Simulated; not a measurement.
## Collinear magnetic orders of LaCo5

Aim: find out whether LaCo5 carries moments, and which collinear order costs least.

Method: PBEsol; plane-wave spin-polarised DFT, collinear, default PAW files, self-consistent single point.

Most raw output is cut from this account.

In doubt: warnings of the run leave room for a lower electronic state (step 4), so energies may not be the lowest and differences between runs may mislead.

**1. Starting point**

Symmetry: P6/mmm, No. 191, hexagonal system. The conventional cell has a = 5.109 Å, b = 5.109 Å, c = 3.970 Å, α = 90.00°, β = 90.00°, γ = 120.00°. Nearest to La lie 18 Co at 2.95 to 3.24 Å. Nearest to Co lie 9 Co at 2.47 to 2.95 Å and 3 La at 2.95 Å. Co has 8 Co at 2.47 to 2.55 Å and 4 La at 3.24 Å nearest. Farther neighbours are not listed.

Structure file:

```cif
data_structure
_symmetry_space_group_name_H-M 'P6/mmm'
_symmetry_Int_Tables_number 191
_cell_length_a 5.1090
_cell_length_b 5.1090
_cell_length_c 3.9700
_cell_angle_alpha 90.000
_cell_angle_beta 90.000
_cell_angle_gamma 120.000
_cell_volume 89.74
loop_
_atom_site_label
_atom_site_type_symbol
_atom_site_symmetry_multiplicity
_atom_site_Wyckoff_symbol
_atom_site_fract_x
_atom_site_fract_y
_atom_site_fract_z
_atom_site_occupancy
La1 La 1 a 0.00000 0.00000 0.00000 1
Co1 Co 2 c 0.33333 0.66667 0.00000 1
Co2 Co 3 g 0.50000 0.00000 0.50000 1
```

**2. Run 1 (ferro +++++)**

The density is converged from the given moments; the state reached depends on that start.

All moments start parallel, the simplest order.

input.yaml

```yaml
crystal:
  lattice:
    - [5.109, 0.0, 0.0]
    - [-2.5545, 4.4245237879, 0.0]
    - [0.0, 0.0, 3.97]
  atoms:
    - { symbol: La, position: [0.0, 0.0, 0.0] }
    - { symbol: Co, position: [0.3333333333, 0.6666666667, 0.0], spin: 2.0 }
    - { symbol: Co, position: [0.6666666667, 0.3333333333, 0.0], spin: 2.0 }
    - { symbol: Co, position: [0.5, 0.0, 0.5], spin: 2.0 }
    - { symbol: Co, position: [0.5, 0.5, 0.5], spin: 2.0 }
    - { symbol: Co, position: [0.0, 0.5, 0.5], spin: 2.0 }
magnetization:
  spin_polarized: true
kpoints:
  mp_grid: { grid: [8, 8, 8] }
hamiltonian:
  xc: pbesol
scf:
  occupations: { method: fermi_dirac, width: 0.15 }
checkpoint:
  write: ground.run
  compress: false
  write_wavefunctions: false
  write_every: 100000
```

Started as:

```sh
> dft run input.yaml --threads 4 --pin off --max-ram 8192MiB --backend cpu --events-out ev --progress --plain --runs-dir out
```

It took 20 s on 4 threads of Arm Neoverse V1, shared host; peak memory 0.77 GiB.

Site moment by atom:

```tsv
atom	site moment (μB)
La1	-0.17
Co2	1.56
Co3	1.56
Co4	1.52
Co5	1.52
Co6	1.52
```

The run ends ferromagnetic, with moments up to 1.56 μB.

**3. Start 2: ferri ++−−−**

Now an order with opposed moments, at the same cutoff and smearing.

input.yaml, the sections that differ from step 2:

```yaml
crystal:
  lattice:
    - [5.109, 0.0, 0.0]
    - [-2.5545, 4.4245237879, 0.0]
    - [0.0, 0.0, 3.97]
  atoms:
    - { symbol: La, position: [0.0, 0.0, 0.0] }
    - { symbol: Co, position: [0.3333333333, 0.6666666667, 0.0], spin: 2.0 }
    - { symbol: Co, position: [0.6666666667, 0.3333333333, 0.0], spin: 2.0 }
    - { symbol: Co, position: [0.5, 0.0, 0.5], spin: -2.0 }
    - { symbol: Co, position: [0.5, 0.5, 0.5], spin: -2.0 }
    - { symbol: Co, position: [0.0, 0.5, 0.5], spin: -2.0 }
# magnetization, kpoints, hamiltonian, scf, checkpoint: as in step 2
```

Wall time 22 s (4 threads); peak memory 0.78 GiB.

Site moment by atom:

```tsv
atom	site moment (μB)
La1	0.17
Co2	-1.56
Co3	-1.56
Co4	-1.52
Co5	-1.52
Co6	-1.52
```

The run ends ferromagnetic, with moments up to 1.56 μB; some typed moments turned over.

**4. Start 3: antiferro q=(0,1/2,0) +−+−+−+−+−**

Wavevectors q are in fractions of the reciprocal vectors of the first cell as typed.

The cell is doubled to 12 atoms to hold this order.

input.yaml

```yaml
crystal:
  lattice:
    - [5.109, 0.0, 0.0]
    - [-5.109, 8.8490475758, 0.0]
    - [0.0, 0.0, 3.97]
  atoms:
    - { symbol: La, position: [0.0, 0.0, 0.0] }
    - { symbol: La, position: [0.0, 0.5, 0.0] }
    - { symbol: Co, position: [0.3333333333, 0.3333333334, 0.0], spin: 2.0 }
    - { symbol: Co, position: [0.3333333333, 0.8333333333, 0.0], spin: -2.0 }
    - { symbol: Co, position: [0.6666666667, 0.1666666666, 0.0], spin: 2.0 }
    - { symbol: Co, position: [0.6666666667, 0.6666666666, 0.0], spin: -2.0 }
    - { symbol: Co, position: [0.5, 0.0, 0.5], spin: 2.0 }
    - { symbol: Co, position: [0.5, 0.5, 0.5], spin: -2.0 }
    - { symbol: Co, position: [0.5, 0.25, 0.5], spin: 2.0 }
    - { symbol: Co, position: [0.5, 0.75, 0.5], spin: -2.0 }
    - { symbol: Co, position: [0.0, 0.25, 0.5], spin: 2.0 }
    - { symbol: Co, position: [0.0, 0.75, 0.5], spin: -2.0 }
magnetization:
  spin_polarized: true
kpoints:
  mp_grid: { grid: [8, 4, 8] }
hamiltonian:
  xc: pbesol
scf:
  occupations: { method: fermi_dirac, width: 0.15 }
checkpoint:
  write: ground.run
  compress: false
  write_wavefunctions: false
  write_every: 100000
```

Elapsed: 4.5 min, on 4 threads; peak memory 2.4 GiB.

Site moment by atom:

```tsv
atom	site moment (μB)
La1	-0.01
La2	0.01
Co3	1.33
Co4	-1.33
Co5	1.48
Co6	-1.48
Co7	0.93
Co8	-0.93
Co9	1.41
Co10	-1.41
Co11	1.41
Co12	-1.41
```

The run ends antiferromagnetic, with moments up to 1.48 μB, 48.9 meV an atom above the first run in free energy.

**5. Run 4 (antiferro q=(0,1/2,1/2) +−+−+−+−+−)**

This order needs a doubled cell of 12 atoms.

This run holds the same structure in another cell (c 3.970 → 6.470 Å, α 90.0 → 37.8°, β 90.0 → 113.3°).

input.yaml, the sections that differ from step 4:

```yaml
crystal:
  lattice:
    - [5.109, 0.0, 0.0]
    - [-5.109, 8.8490475758, 0.0]
    - [-2.5545, 4.4245237879, 3.97]
  atoms:
    - { symbol: La, position: [0.0, 0.0, 0.0] }
    - { symbol: La, position: [0.0, 0.5, 0.0] }
    - { symbol: Co, position: [0.3333333333, 0.3333333334, 0.0], spin: 2.0 }
    - { symbol: Co, position: [0.3333333333, 0.8333333333, 0.0], spin: -2.0 }
    - { symbol: Co, position: [0.6666666667, 0.1666666666, 0.0], spin: 2.0 }
    - { symbol: Co, position: [0.6666666667, 0.6666666666, 0.0], spin: -2.0 }
    - { symbol: Co, position: [0.5, 0.75, 0.5], spin: 2.0 }
    - { symbol: Co, position: [0.5, 0.25, 0.5], spin: -2.0 }
    - { symbol: Co, position: [0.5, 0.0, 0.5], spin: 2.0 }
    - { symbol: Co, position: [0.5, 0.5, 0.5], spin: -2.0 }
    - { symbol: Co, position: [0.0, 0.0, 0.5], spin: 2.0 }
    - { symbol: Co, position: [0.0, 0.5, 0.5], spin: -2.0 }
# magnetization, kpoints, hamiltonian, scf, checkpoint: as in step 4
```

The job ended after 6.5 min (4 threads; peak memory 2.8 GiB).

The run was cut off at the time limit after its SCF loop had closed; no result of it is taken.

**6. Order 5, typed as antiferro q=(0,1/2,0) +−+−+−−+−+**

This order needs a doubled cell of 12 atoms.

input.yaml, the sections that differ from step 5:

```yaml
crystal:
  lattice:
    - [5.109, 0.0, 0.0]
    - [-5.109, 8.8490475758, 0.0]
    - [0.0, 0.0, 3.97]
  atoms:
    - { symbol: La, position: [0.0, 0.0, 0.0] }
    - { symbol: La, position: [0.0, 0.5, 0.0] }
    - { symbol: Co, position: [0.3333333333, 0.3333333334, 0.0], spin: 2.0 }
    - { symbol: Co, position: [0.3333333333, 0.8333333333, 0.0], spin: -2.0 }
    - { symbol: Co, position: [0.6666666667, 0.1666666666, 0.0], spin: 2.0 }
    - { symbol: Co, position: [0.6666666667, 0.6666666666, 0.0], spin: -2.0 }
    - { symbol: Co, position: [0.5, 0.0, 0.5], spin: 2.0 }
    - { symbol: Co, position: [0.5, 0.5, 0.5], spin: -2.0 }
    - { symbol: Co, position: [0.5, 0.25, 0.5], spin: -2.0 }
    - { symbol: Co, position: [0.5, 0.75, 0.5], spin: 2.0 }
    - { symbol: Co, position: [0.0, 0.25, 0.5], spin: -2.0 }
    - { symbol: Co, position: [0.0, 0.75, 0.5], spin: 2.0 }
# magnetization, kpoints, hamiltonian, scf, checkpoint: as in step 5
```

The job ended after 6.3 min (4 threads; peak memory 2.4 GiB).

Residual by cycle:

cycle, log10 residual and a bar from the least value:
```
        1        1.7 ##############################
        3       -0.5 ######################
        6        0.2 #########################
        8        1.2 ############################
       11       -0.1 ########################
       13       -0.7 ######################
       16       -1.5 ###################
       18       -2.6 ###############
       21       -4.4 #########
       23       -4.6 #########
       26       -7.1 
       28       -6.9 #
```

The run was cut off at its time limit.

After 28 cycles the residual stands at 1.3e-7.

The program's message: “Error: SIGTERM received: cancelled by the caller after 28 completed SCF iterations”

**7. Energies of the orders**

Lowest of the starts tried; no proof of the ground state; «order kept» is no where a typed moment turned over or fell under 0.15 μB. Ranking, by row:

```tsv
typed order	final state	order kept	energy over the lowest (meV an atom)	energy (meV a magnetic atom)	largest moment (μB)	net moment (μB a cell)	atoms
ferro +++++	ferromagnetic	yes	0	0	1.556	6.993	6
ferri ++---	ferromagnetic	no	0	0	1.556	-6.993	6
antiferro q=(0,1/2,0) +-+-+-+-+-	antiferromagnetic	yes	48.92	58.71	1.479	0	12
```

**8. What came out**

```
lowest state found                : ferromagnetic (typed ferro +++++)
largest site moment in that state : 1.56 μB
net moment a cell in that state   : 6.99 μB
next state                        : antiferromagnetic, 58.7 meV a magnetic atom higher
```

**Reading.** Of the runs that finished, the ferromagnetic state from the start «ferro +++++» lies lowest, with moments up to 1.56 μB, 59 meV a magnetic atom below the next, an antiferromagnetic state. 1 of 3 starts lost or turned typed moments, so their energies belong to the state reached, not the one typed. Not in the ranking, since the run did not finish: «antiferro q=(0,1/2,1/2) +−+−+−+−+−» and «antiferro q=(0,1/2,0) +−+−+−−+−+». These are free energies at a smearing of 0.15 eV.

**Limits.** Only free energies at a smearing of 0.15 eV are compared; with states at the Fermi level the differences shift at zero width. Only the starts of this study were tried, which is no proof of the ground state: further patterns and wavevectors are not in the ranking. The cell is a database entry; whether it is the phase that this substance takes at low temperature was not checked, so the results belong to this structure alone.

[Logs and program files are shortened in this print: banners, set-up blocks, solver, clock and traceback lines can be left out without a mark of their own.]

[Logs are printed without paths, hosts, clocks, repeated set-up lines and the standing remarks that a program may print on its own settings, such as how far it seeks lower states.]

[Hosts, paths, dates, database ids (printed as entryN), source tags and the programs' standing remarks are cut or masked in the printed files.]

[Where a cell is said to come from a database of computed structures, the database is the Materials Project.]
